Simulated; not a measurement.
# SiO2 (P3_121): V_Si-H, q = 0

Aim: the structure, spin and electronic states of V_Si-H in SiO2 (P3_121) with charge 0. The model is a cell of 72 host atoms with 1 Si taken out and 1 H put in.

Main program and level: unnamed code; plane-wave PAW DFT, r2SCAN; relaxation and single points of a defect supercell.

**1. The starting structure**

The cell holds 72 atoms: 23 Si, 48 O and 1 H. Cell: a = 9.842 Å, b = 9.842 Å, c = 10.833 Å, α = 90.0°, β = 90.0°, γ = 120.0°. It derives from SiO2 (space group P3_121). Nearest the centre at fractional (0.266, 0.266, 0.500): H72 at 0.61 Å, O9 at 1.61 Å, O13 at 1.61 Å, O15 at 1.62 Å, O4 at 1.62 Å, Si29 at 3.06 Å, Si37 at 3.06 Å, Si11 at 3.06 Å.

Structure file:

```xyz
72
Lattice="9.8422 0.0000 0.0000 -4.9211 8.5236 0.0000 0.0000 0.0000 10.8331" Properties=species:S:1:pos:R:3 pbc="T T T"
Si    1.3066    2.2631    0.0000
Si   -1.1539    1.9987    3.6110
Si    2.3079    0.0000    1.8055
O     0.3072    1.7610    4.2497
O     0.7818    3.6474    0.6387
O    -1.0891    3.1152    2.4442
O     1.3715    1.1466    1.1668
O     3.2424    0.6144    2.9723
O     2.7678    2.5008    4.7778
Si   -1.1539    1.9987    9.0276
Si    2.3079    0.0000    7.2220
O     0.3072    1.7610    9.6663
O     0.7818    3.6474    6.0552
O    -1.0891    3.1152    7.8608
O     1.3715    1.1466    6.5833
O     3.2424    0.6144    8.3889
O     2.7678    2.5008   10.1944
Si   -1.1539    6.5249    0.0000
Si   -3.6145    6.2605    3.6110
Si   -0.1527    4.2618    1.8055
O    -2.1533    6.0228    4.2497
O    -1.6787    7.9092    0.6387
O    -3.5496    7.3770    2.4442
O    -1.0891    5.4084    1.1668
O     0.7818    4.8762    2.9723
O     0.3072    6.7626    4.7778
Si   -1.1539    6.5249    5.4165
Si   -3.6145    6.2605    9.0276
Si   -0.1527    4.2618    7.2220
O    -2.1533    6.0228    9.6663
O    -1.6787    7.9092    6.0552
O    -3.5496    7.3770    7.8608
O    -1.0891    5.4084    6.5833
O     0.7818    4.8762    8.3889
O     0.3072    6.7626   10.1944
Si    6.2277    2.2631    0.0000
Si    3.7672    1.9987    3.6110
Si    7.2290    0.0000    1.8055
O     5.2283    1.7610    4.2497
O     5.7029    3.6474    0.6387
O     3.8320    3.1152    2.4442
O     6.2926    1.1466    1.1668
O     8.1635    0.6144    2.9723
O     7.6889    2.5008    4.7778
Si    6.2277    2.2631    5.4165
Si    3.7672    1.9987    9.0276
Si    7.2290    0.0000    7.2220
O     5.2283    1.7610    9.6663
O     5.7029    3.6474    6.0552
O     3.8320    3.1152    7.8608
O     6.2926    1.1466    6.5833
O     8.1635    0.6144    8.3889
O     7.6889    2.5008   10.1944
Si    3.7672    6.5249    0.0000
Si    1.3066    6.2605    3.6110
Si    4.7684    4.2618    1.8055
O     2.7678    6.0228    4.2497
O     3.2424    7.9092    0.6387
O     1.3715    7.3770    2.4442
O     3.8320    5.4084    1.1668
O     5.7029    4.8762    2.9723
O     5.2283    6.7626    4.7778
Si    3.7672    6.5249    5.4165
Si    1.3066    6.2605    9.0276
Si    4.7684    4.2618    7.2220
O     2.7678    6.0228    9.6663
O     3.2424    7.9092    6.0552
O     1.3715    7.3770    7.8608
O     3.8320    5.4084    6.5833
O     5.7029    4.8762    8.3889
O     5.2283    6.7626   10.1944
H     1.8617    2.3532    5.1734
```

The host's dielectric constants go in as inputs: (2.49, 2.49, 2.52) for the electrons alone, (4.64, 4.64, 4.86) with the ions, computed on the host (DFPT, PBEsol, on the r2SCAN cell), and a cell off the functional's own equilibrium shifts the ionic part.

The cell's shortest repeat is 9.8 Å.

The run is spin-polarised, with the moment locked to 1 μB.

**2. Relaxation, r2SCAN**

Each atom starts 0.05 Å or so off its site in a random direction. Forces are taken at one point at (¼, ¼, ¼). The electron count is odd, so at least one spin is unpaired; this run locks the moment at 1 μB.

File q0_M1.relax/input.yaml:

```yaml
crystal:
  lattice:
    - [4.92110207, 0.0, 0.0]
    - [-2.46055103, 4.2617994, 0.0]
    - [0.0, 0.0, 5.41653476]
  atoms:
    - { symbol: Si, position: [0.53102872, 0.53102872, 0.0] }
    - { symbol: Si, position: [0.0, 0.46897128, 0.66666667] }
    - { symbol: Si, position: [0.46897128, 0.0, 0.33333333] }
    - { symbol: O, position: [0.26903805, 0.413213, 0.78458424] }
    - { symbol: O, position: [0.586787, 0.85582505, 0.11791757] }
    - { symbol: O, position: [0.14417495, 0.73096195, 0.4512509] }
    - { symbol: O, position: [0.413213, 0.26903805, 0.21541576] }
    - { symbol: O, position: [0.73096195, 0.14417495, 0.5487491] }
    - { symbol: O, position: [0.85582505, 0.586787, 0.88208243] }
  supercell: [2, 2, 2]
  defects:
    - { vacancy: 9 }
    - { interstitial: { symbol: H, position: [0.327192, 0.276084, 0.477557] } }
basis:
  ecutwfc: 500
  xc_grid: 2
hamiltonian:
  xc: r2scan
  pseudopotentials: { kind: paw, paw: { folder: soft_1 } }
kpoints:
  mp_grid: { grid: [1, 1, 1], shift: [0.25, 0.25, 0.25] }
magnetization:
  spin_polarized: true
  initial_magnetization: 1
  spin_locking: { lock_magnetization: hard }
scf:
  occupations: { method: fixed }
  max_iter: 100
output:
  forces: true
  charged_corrections:
    epsilon: [2.49, 2.49, 2.52]
    static_epsilon: [4.64, 4.64, 4.86]
    defect_position: [0.265514, 0.265514, 0.5]
relax:
  f_tol: 0.02
  max_steps: 80
  random_displacement: { amplitude: 0.05, seed: 6450 }
checkpoint:
  write: "../q0_M1.relax.run"
  compress: false
  write_wavefunctions: true
  write_every: 100000
```

Launch:

```console
> dft run input.yaml --threads 4 --pin off --max-ram 15073MiB --backend cpu --events-out ev --progress --plain --runs-dir out
```

Numbers of over 12 decimals in the logs are rounded to 6 here.

The program printed:

```text
[... repeated set-up lines and file paths are left out, and long positions are rounded to six places ...]
Warning: This run holds its total moment fixed (magnetization.spin_locking.lock_magnetization: hard) and mixes its density by anderson or broyden (scf.mixing.algorithm, typed or taken by auto). [...]
Engine: dft, aarch64-unknown-linux-gnu
Pseudopotentials: kind: paw
Pseudopotential: Si, paw, valence charge 4, recommended cutoff 500 eV (meta_gga), soft_1/Si.paw
Pseudopotential: O, paw, valence charge 6, recommended cutoff 500 eV (meta_gga), soft_1/O.paw
Pseudopotential: H, paw, valence charge 1, recommended cutoff 500 eV (meta_gga), soft_1/H.paw
Functional definition: r2SCAN
  parameter k0 = 0.174
  parameter k1 = 0.065
  parameter a1 = 4.9479
  exchange = r2scan_x(k0 = k0, k1 = k1, a1 = a1)
  correlation = r2scan_c
Crystal: 72 atoms, lattice volume = 908.797 Å³
Basis set: ecut = 500 eV, 23025 PW (Γ), exchange–correlation on 144×144×160 points (8 copies of the dense FFT grid, shifted against one another)
Bands: 263, of which v1, the nominal top of the filled ones, is band 191 counted from 1 (190 counted from 0)
Symmetry: 1 space group operations
k-points: 1
Non-local potential: Si, projectors of the file, l = 0: 2, l = 1: 2, l = 2: 1
Non-local potential: O, projectors of the file, l = 0: 2, l = 1: 2, l = 2: 1
Non-local potential: H, projectors of the file, l = 0: 2, l = 1: 1
PAW form: soft (Blöchl's): semilocal exchange-correlation on the pseudo side does not see the compensation charge
PAW frozen core: Si, regenerated for the run's functional (the file was generated under x = pbe(κ = 0.804, μ = 0.219515), c = pbe(β = 0.066725))
PAW frozen core: O, regenerated for the run's functional (the file was generated under x = pbe(κ = 0.804, μ = 0.219515), c = pbe(β = 0.066725))
PAW one-centre angular grid: Si, 302 points (default); XC on 160 Gauss nodes
PAW one-centre angular grid: O, 302 points (default); XC on 160 Gauss nodes
PAW one-centre angular grid: H, 302 points (default); XC on 160 Gauss nodes
Initial density: superposition of atomic densities (chi_scale 0.1, normalization cell, long waves kept (reshape's long-wave potential 0.24 eV rms))
Starting moments: Σ|m| = 1 μB on 72 of 72 sites
Initial wavefunctions: pseudopotential atomic-orbital guess
Functional: x = r2scan, c = r2scan; τ floored in thin density (d = 2e-4 eV/Å³)
SCF iter   1: F=—  HF=-42110.272074 eV  |F-HF|=—  |Δ(HF+E_count)|=         —  Δρ=7.11e-2 (↑6.66e-2 ↓7.11e-2)  dr2=1.65e2  dr2_τ=4.27e0  dr2_m=8.61e-1  M=1.000 μB ∫|m|=1.054 μB  β_m=1.20  ethr=3.10e-3  ⟨swp⟩=7.0  Hψ=1734  notcnv=0  defer=140
preconditioner: auto → Resta (q_TF=auto, 2.360 Å⁻¹)  ε∞=2.6  [insulator: Δε(μ)=0.021 eV  Ē_g=19.115 eV  n_scr=212 (ndim 8)  ℏωp=24.0 eV  f_vac=0.008  ε∞_Penn≈2.6]
spin=Collinear: Resta preconditioning applied to the charge; magnetization (m = ρ↑ − ρ↓) channel mixes plain (no charge-response kernel on spin).
SCF iter   2: F=—  HF=-42086.619928 eV  |F-HF|=—  |Δ(HF+E_count)|=    2.37e1  Δρ=4.93e-2 (↑3.64e-2 ↓4.93e-2)  dr2=6.60e1  dr2_τ=1.28e0  dr2_m=1.67e0  M=1.000 μB ∫|m|=1.357 μB  β_m=1.20  ethr=3.10e-3  ⟨swp⟩=3.0  Hψ=1128  notcnv=0  defer=141  κ⁻¹=1.0e0(r=1)
SCF iter   3: F=—  HF=-42082.027967 eV  |F-HF|=—  |Δ(HF+E_count)|=    4.59e0  Δρ=3.65e-2 (↑2.75e-2 ↓3.65e-2)  dr2=4.05e1  dr2_τ=5.39e-1  dr2_m=9.74e-1  M=1.000 μB ∫|m|=1.386 μB  β_m=1.20  ethr=3.10e-3  ⟨swp⟩=3.0  Hψ=890  notcnv=0  defer=141  κ⁻¹=3.3e-1(r=2)
SCF iter   4: F=—  HF=-42082.045407 eV  |F-HF|=—  |Δ(HF+E_count)|=   1.74e-2  Δρ=3.63e-2 (↑2.55e-2 ↓3.63e-2)  dr2=3.90e1  dr2_τ=6.99e-1  dr2_m=9.65e-1  M=1.000 μB ∫|m|=1.214 μB  β_m=1.20  ethr=3.10e-3  ⟨swp⟩=3.0  Hψ=839  notcnv=0  defer=140  κ⁻¹=1.5e-1(r=3)
SCF iter   5: F=—  HF=-42081.328157 eV  |F-HF|=—  |Δ(HF+E_count)|=   7.17e-1  Δρ=2.02e-2 (↑1.89e-2 ↓2.02e-2)  dr2=1.37e1  dr2_τ=1.52e-1  dr2_m=1.95e-1  M=1.000 μB ∫|m|=1.513 μB  β_m=1.20  ethr=3.10e-3  ⟨swp⟩=2.5  Hψ=696  notcnv=0  defer=141  κ⁻¹=3.0e-2(r=4)
SCF iter   6: F=—  HF=-42081.028029 eV  |F-HF|=—  |Δ(HF+E_count)|=   3.00e-1  Δρ=1.53e-2 (↑1.41e-2 ↓1.53e-2)  dr2=4.52e0  dr2_τ=7.74e-2  dr2_m=2.26e-1  M=1.000 μB ∫|m|=2.029 μB  β_m=1.20  ethr=3.10e-3  ⟨swp⟩=2.0  Hψ=545  notcnv=0  defer=141  κ⁻¹=5.2e-3(r=5)
SCF iter   7: F=—  HF=-42081.401421 eV  |F-HF|=—  |Δ(HF+E_count)|=   3.73e-1  Δρ=1.23e-2 (↑8.73e-3 ↓1.23e-2)  dr2=1.95e0  dr2_τ=4.40e-2  dr2_m=1.60e-1  M=1.000 μB ∫|m|=2.423 μB  β_m=1.20  ethr=1.19e-3  ⟨swp⟩=2.5  Hψ=688  notcnv=0  defer=141  κ⁻¹=3.6e-3(r=6)
SCF iter   8: F=—  HF=-42081.840227 eV  |F-HF|=—  |Δ(HF+E_count)|=   4.39e-1  Δρ=1.04e-2 (↑1.04e-2 ↓7.38e-3)  dr2=1.38e0  dr2_τ=2.78e-2  dr2_m=2.08e-1  M=1.000 μB ∫|m|=2.932 μB  β_m=1.20  ethr=5.12e-4  ⟨swp⟩=3.0  Hψ=839  notcnv=0  defer=141  κ⁻¹=1.2e-3(r=7)
SCF iter   9: F=—  HF=-42082.055125 eV  |F-HF|=—  |Δ(HF+E_count)|=   2.15e-1  Δρ=7.24e-3 (↑6.51e-3 ↓7.24e-3)  dr2=1.17e0  dr2_τ=1.21e-2  dr2_m=3.70e-2  M=1.000 μB ∫|m|=3.080 μB  β_m=1.20  ethr=3.63e-4  ⟨swp⟩=3.0  Hψ=694  notcnv=0  defer=141  κ⁻¹=8.3e-4(r=8)
SCF iter  10: F=—  HF=-42082.200283 eV  |F-HF|=—  |Δ(HF+E_count)|=   1.45e-1  Δρ=5.70e-3 (↑5.19e-3 ↓5.70e-3)  dr2=9.42e-1  dr2_τ=8.36e-3  dr2_m=2.42e-2  M=1.000 μB ∫|m|=3.142 μB  β_m=1.20  ethr=3.06e-4  ⟨swp⟩=3.0  Hψ=762  notcnv=0  defer=141  κ⁻¹=7.3e-4(r=8)
SCF iter  11: F=—  HF=-42082.279504 eV  |F-HF|=—  |Δ(HF+E_count)|=   7.92e-2  Δρ=4.59e-3 (↑4.59e-3 ↓4.54e-3)  dr2=6.54e-1  dr2_τ=5.54e-3  dr2_m=1.55e-2  M=1.000 μB ∫|m|=3.145 μB  β_m=1.20  ethr=2.47e-4  ⟨swp⟩=2.5  Hψ=760  notcnv=0  defer=141  κ⁻¹=1.8e-4(r=8)
SCF iter  12: F=—  HF=-42082.289910 eV  |F-HF|=—  |Δ(HF+E_count)|=   1.04e-2  Δρ=4.06e-3 (↑4.06e-3 ↓3.94e-3)  dr2=4.90e-1  dr2_τ=3.66e-3  dr2_m=1.03e-2  M=1.000 μB ∫|m|=3.151 μB  β_m=1.20  ethr=1.72e-4  ⟨swp⟩=2.5  Hψ=540  notcnv=0  defer=141  κ⁻¹=6.0e-5(r=8)
SCF iter  13: F=—  HF=-42082.279184 eV  |F-HF|=—  |Δ(HF+E_count)|=   1.07e-2  Δρ=2.66e-3 (↑2.59e-3 ↓2.66e-3)  dr2=2.29e-1  dr2_τ=1.63e-3  dr2_m=5.24e-3  M=1.000 μB ∫|m|=3.145 μB  β_m=1.20  ethr=1.29e-4  ⟨swp⟩=2.5  Hψ=712  notcnv=0  defer=141  κ⁻¹=2.4e-4(r=8)
SCF iter  14: F=—  HF=-42082.266418 eV  |F-HF|=—  |Δ(HF+E_count)|=   1.28e-2  Δρ=1.45e-3 (↑1.45e-3 ↓1.16e-3)  dr2=4.18e-2  dr2_τ=5.01e-4  dr2_m=5.61e-3  M=1.000 μB ∫|m|=3.170 μB  β_m=1.20  ethr=6.01e-5  ⟨swp⟩=3.5  Hψ=797  notcnv=0  defer=141  κ⁻¹=4.3e-4(r=8)
SCF iter  15: F=—  HF=-42082.273874 eV  |F-HF|=—  |Δ(HF+E_count)|=   7.46e-3  Δρ=1.70e-3 (↑1.70e-3 ↓6.76e-4)  dr2=3.64e-2  dr2_τ=5.73e-4  dr2_m=5.25e-3  M=1.000 μB ∫|m|=3.152 μB  β_m=1.20  ethr=1.10e-5  ⟨swp⟩=3.5  Hψ=810  notcnv=0  defer=141  κ⁻¹=1.1e-3(r=8)
[...]
relax step   8: F+E_penalty+E_count = -42085.99174276 eV  Δ(F+E_penalty+E_count) = +9.360e-3 eV  max|allowed force component| = 5.378e-1 eV/Å  Δτ_max = 0.2000 Å  (12 SCF iters, dr2 threshold 4.71e-6 eV, rejected (line search))
relax step   9: F+E_penalty+E_count = -42086.02453367 eV  Δ(F+E_penalty+E_count) = -2.343e-2 eV  max|allowed force component| = 2.386e-1 eV/Å  Δτ_max = 0.0975 Å  (16 SCF iters, accepted)
relax step  10: F+E_penalty+E_count = -42086.02764913 eV  Δ(F+E_penalty+E_count) = -3.115e-3 eV  max|allowed force component| = 1.002e-1 eV/Å  Δτ_max = 0.0456 Å  (9 SCF iters, dr2 threshold 5.48e-6 eV, accepted)
relax step  11: F+E_penalty+E_count = -42086.02942751 eV  Δ(F+E_penalty+E_count) = -1.778e-3 eV  max|allowed force component| = 2.759e-2 eV/Å  Δτ_max = 0.0296 Å  (10 SCF iters, dr2 threshold 1.77e-6 eV, accepted)
relax step  12: F+E_penalty+E_count = -42086.03055534 eV  Δ(F+E_penalty+E_count) = -1.128e-3 eV  max|allowed force component| = 8.648e-2 eV/Å  Δτ_max = 0.0484 Å  (15 SCF iters, accepted)
relax step  13: F+E_penalty+E_count = -42086.03072684 eV  Δ(F+E_penalty+E_count) = -1.715e-4 eV  max|allowed force component| = 1.932e-2 eV/Å  Δτ_max = 0.0044 Å  (6 SCF iters, dr2 threshold 5.67e-7 eV, accepted)
iter 1 solved again at ethr=7.99e-11 eV; its pass at ethr=3.10e-3 eV (dr2=3.04e-7 eV) is discarded
SCF iter   1: F=—  HF=-42086.030727 eV  |F-HF|=—  |Δ(HF+E_count)|=         —  Δρ=5.26e-6 (↑3.67e-6 ↓5.26e-6)  dr2=3.04e-7  dr2_τ=4.03e-9  dr2_m=1.06e-8  M=1.000 μB ∫|m|=3.204 μB  β_m=1.20  ethr=7.99e-11  ⟨swp⟩=1.0  Hψ=1198  notcnv=0  defer=134
SCF iter   2: F=—  HF=-42086.030727 eV  |F-HF|=—  |Δ(HF+E_count)|=   6.73e-8  Δρ=4.50e-6 (↑3.12e-6 ↓4.50e-6)  dr2=2.21e-7  dr2_τ=1.84e-9  dr2_m=5.66e-9  M=1.000 μB ∫|m|=3.204 μB  β_m=1.20  ethr=7.99e-11  ⟨swp⟩=2.0  Hψ=588  notcnv=0  defer=134  κ⁻¹=1.0e0(r=1)
SCF iter   3: F=—  HF=-42086.030727 eV  |F-HF|=—  |Δ(HF+E_count)|=   1.39e-7  Δρ=3.41e-6 (↑2.08e-6 ↓3.41e-6)  dr2=1.08e-7  dr2_τ=6.88e-10  dr2_m=4.21e-9  M=1.000 μB ∫|m|=3.204 μB  β_m=1.20  ethr=5.80e-11  ⟨swp⟩=2.0  Hψ=723  notcnv=0  defer=134  κ⁻¹=6.6e-2(r=2)
SCF iter   4: F=-42086.030727 eV  HF=-42086.030727 eV  |F-HF|=2.29e-8  |Δ(HF+E_count)|=   7.70e-8  Δρ=2.88e-6 (↑1.80e-6 ↓2.88e-6)  dr2=7.68e-8  dr2_τ=3.90e-10  dr2_m=2.79e-9  M=1.000 μB ∫|m|=3.204 μB  ethr=2.62e-11  ⟨swp⟩=4.5  Hψ=1357  notcnv=0
SCF 14 converged in 4 iterations: F = -42086.030727 eV  dr2 = 7.68e-8
relax step  14: F+E_penalty+E_count = -42086.03072705 eV  Δ(F+E_penalty+E_count) = -2.085e-7 eV  max|allowed force component| = 1.924e-2 eV/Å  Δτ_max = 0.0000 Å  (4 SCF iters, accepted)
NSCF: frozen V_eff on 1 k-points
the band table was solved once a step of the walk had ended and its energy, with any forces and stress, was formed, with the checks that follow a solve (2890 applications of the Hamiltonian). They found nothing against the state; [...]
iter 1 solved again at ethr=2.02e-11 eV; its pass at ethr=3.10e-3 eV (dr2=7.69e-8 eV) is discarded
SCF iter   1: F=—  HF=-42086.030727 eV  |F-HF|=—  |Δ(HF+E_count)|=         —  Δρ=2.88e-6 (↑1.80e-6 ↓2.88e-6)  dr2=7.68e-8  dr2_τ=3.90e-10  dr2_m=2.78e-9  M=1.000 μB ∫|m|=3.204 μB  β_m=1.20  ethr=2.02e-11  ⟨swp⟩=1.0  Hψ=1464  notcnv=0
SCF iter   2: F=-42086.030727 eV  HF=-42086.030727 eV  |F-HF|=2.13e-8  |Δ(HF+E_count)|=   1.75e-8  Δρ=2.69e-6 (↑1.67e-6 ↓2.69e-6)  dr2=6.65e-8  dr2_τ=3.04e-10  dr2_m=2.45e-9  M=1.000 μB ∫|m|=3.204 μB  ethr=2.02e-11  ⟨swp⟩=3.5  Hψ=1194  notcnv=0
SCF 15 converged in 2 iterations: F = -42086.030727 eV  dr2 = 6.65e-8
NSCF: frozen V_eff on 1 k-points
the band table was solved once a step of the walk had ended and its energy, with any forces and stress, was formed, with the checks that follow a solve (1839 applications of the Hamiltonian). They found nothing against the state; [...]
SCF converged after 2 iterations
Stability not checked: this state was not tested for a lower state beside it, because the mixer in use, unlike msr1, does not test its closes by its own steps (another_mixer; see scf.mixing.algorithm and scf.lower_state_search)
Magnetization: 1.0000 μB (191.0000 up, 190.0000 down)
Absolute magnetization: 3.2019 μB (∫|ρ↑−ρ↓|, with the PAW one-centre terms)
Spin contamination: 1.0104 ħ² per cell (⟨S²⟩ above its minimum at these occupations)
Per-site moments (μB) at R_I (Å): [(9.82604905350723e-6, 0.664135), (0.00396261, 0.663677), (1.526226963836438e-5, 0.665432), [... 69 left out ...]
Free energy (F): -42086.030727 eV
Harris-Foulkes:  -42086.030727 eV  (|F-HF|=2.13e-8)
Internal energy: -42086.030727 eV  (E = F + TS)
E sigma→0 (E₀):  -42086.030727 eV
Fermi energy:    2.100991 (↑ 1.899934, ↓ 2.100991) eV
--- Per-component energies (eV) ---
  E_band       = -2003.081650
  E_kinetic    = 9346.694729
  E_local      = -23386.946796  (includes V_loc(G=0)·N_el)
  E_nonlocal   = 2973.657731
  E_hartree    = 8556.230616
  E_xc         = -4670.270389
  E_vxc        = -6173.480828  (∫ρ·V_xc dr)
  E_paw        = -19881.893716  (= ΣΔE_a)
  E_vpaw       = -2262.779496  (= ΣTr[D̂ρ^β])
  E_aug_tail   = 0.013518  (compensation charges beyond the density's cutoff)
  E_vtau       = 387.298230  (kinetic-family band-sum trace: ∫τ·v_τ [+ j·A + Jᵃ·Aᵃ] dr)
  E_ewald      = -15020.225285
  E_core_change = -3.291135  (= ΣΔE_core)
  E_smearing   = -0.000000  (= −TS)
  E_closure    = -0.000000  (closes the sum)
  Σ components = -42086.030727   (vs F -42086.030727, Δ=0.00e0)
--- Forces (eV/Å), atoms counted from 1 ---
  atom   1  Si    -0.00114025    -0.00007155     0.00136880
  atom   2  Si     0.00215832     0.00102535    -0.00190350
  [... 1 atom left out ...]
  atom   4  O     -0.00154659     0.00024552    -0.00022068
  [... 4 atoms left out ...]
  atom   9  O     -0.01140337     0.00226883     0.00174202
  [... 1 atom left out ...]
  atom  11  Si     0.00060667    -0.00086526     0.00129134
  [... 1 atom left out ...]
  atom  13  O     -0.00638965     0.00429684     0.00049754
  [... 1 atom left out ...]
  atom  15  O      0.00134224    -0.00032170     0.00017082
  [... 13 atoms left out ...]
  atom  29  Si     0.00277122     0.00233454     0.00087359
  [... 7 atoms left out ...]
  atom  37  Si    -0.00044484     0.00080144    -0.00260122
  [... 6 atoms left out ...]
  atom  44  O     -0.00061219     0.00138077     0.00133931
  [... 27 atoms left out ...]
  atom  72  H      0.01923312    -0.00662778    -0.00295932
  max |Σ_I F_I| component: 2.17e-3 eV/Å
--- Band table (eV) ---
  k-point 0 ↑: bands = ["-18.4254", "-18.2883", "-18.2360", "-18.2013", [... 255 left out ...] "14.7371", "14.7847", "14.8439", "14.8602"]
  k-point 0 ↓: bands = ["-18.4169", "-18.2954", "-18.2272", "-18.1868", [... 255 left out ...] "14.7352", "14.8175", "14.8546", "14.8754"]
--- Relaxed structure (14 steps of the walk, 13 accepted, 0 SCFs on fresh bases) ---
  F+E_penalty+E_count = -42086.03072705 eV   max|allowed force component| = 1.924e-2 eV/Å
  atoms:
    - { symbol: Si, position: [0.265821, 0.267129, 0.001069] }
    - { symbol: Si, position: [-0.002104, 0.234514, 0.330255] }
    [... 1 atom left out ...]
    - { symbol: O, position: [0.150563, 0.219103, 0.373137] }
    [... 4 atoms left out ...]
    - { symbol: O, position: [0.450552, 0.284141, 0.462056] }
    [... 1 atom left out ...]
    - { symbol: Si, position: [0.227761, -0.002054, 0.664288] }
    [... 1 atom left out ...]
    - { symbol: O, position: [0.313084, 0.445831, 0.565021] }
    [... 1 atom left out ...]
    - { symbol: O, position: [0.167839, 0.116517, 0.610762] }
    [... 13 atoms left out ...]
    - { symbol: Si, position: [0.230977, 0.504226, 0.669897] }
    [... 7 atoms left out ...]
    - { symbol: Si, position: [0.504321, 0.231507, 0.339263] }
    [... 6 atoms left out ...]
    - { symbol: O, position: [0.935582, 0.291820, 0.445395] }
    [... 27 atoms left out ...]
    - { symbol: H, position: [0.371277, 0.314881, 0.462343] }
```

Wall time 10 min (4 threads of Arm Neoverse V2, shared host); peak memory 3.6 GiB.

The steps of the relaxation:

| step | energy less that of the first step (eV) | largest force component (eV/Å) |
| --- | --- | --- |
| 1 | 0.0000 | 5.6960 |
| 2 | -2.0033 | 3.7721 |
| 3 | -3.4437 | 1.2387 |
| 4 | -3.6063 | 0.6771 |
| 5 | -3.6498 | 0.3323 |
| 6 | -3.6845 | 0.7128 |
| 7 | -3.7013 | 0.2211 |
| 8 | -3.6920 | 0.5378 |
| 9 | -3.7248 | 0.2386 |
| 10 | -3.7279 | 0.1002 |
| 11 | -3.7297 | 0.0276 |
| 12 | -3.7308 | 0.0865 |
| 13 | -3.7310 | 0.0193 |
| 14 | -3.7310 | 0.0192 |

Relaxation step 8 was tried and not accepted.

The atoms that moved most (Å, from the sites as typed, ahead of the random displacement, the mean shift of all atoms taken out):

| atom | dx | dy | dz | length |
| --- | --- | --- | --- | --- |
| H72 | 0.245 | 0.332 | -0.166 | 0.444 |
| O9 | 0.270 | -0.078 | 0.227 | 0.361 |
| O15 | -0.291 | -0.152 | 0.032 | 0.330 |
| O4 | 0.098 | 0.108 | -0.208 | 0.254 |
| O13 | 0.108 | 0.154 | 0.065 | 0.199 |
| O39 | 0.124 | -0.017 | -0.069 | 0.143 |
| O44 | 0.085 | -0.012 | 0.046 | 0.098 |
| O16 | -0.050 | 0.044 | -0.071 | 0.098 |

The largest force component ends at 0.0192 eV/Å, within the tolerance of 0.02 eV/Å. The energy fell by 3.73 eV, counted from the randomly displaced start.

The atoms nearest to the centre after the run:

| atom | distance (Å) |
| --- | --- |
| H72 | 0.990 |
| O4 | 1.691 |
| O13 | 1.742 |
| O15 | 1.762 |
| O9 | 1.785 |
| Si11 | 3.043 |
| Si37 | 3.075 |
| Si2 | 3.100 |
| Si29 | 3.134 |

Neighbours of the added atoms: H72: O9 0.97, O13 1.99, O4 2.12 Å.

(Continued in part 2 of 2.)

[Logs are printed without paths, hosts, clocks, repeated set-up lines and the standing remarks that a program may print on its own settings, such as how far it seeks lower states.]

[Hosts, paths, dates, database ids (printed as entryN), source tags and the programs' standing remarks are cut or masked in the printed files.]

[A defect's name tells the site on which it was built; relaxed atoms can leave that site.]

[For some hosts the program warned that the k-mesh of the response run may be too coarse for force constants and the static dielectric constant; such warnings are not shown here.]
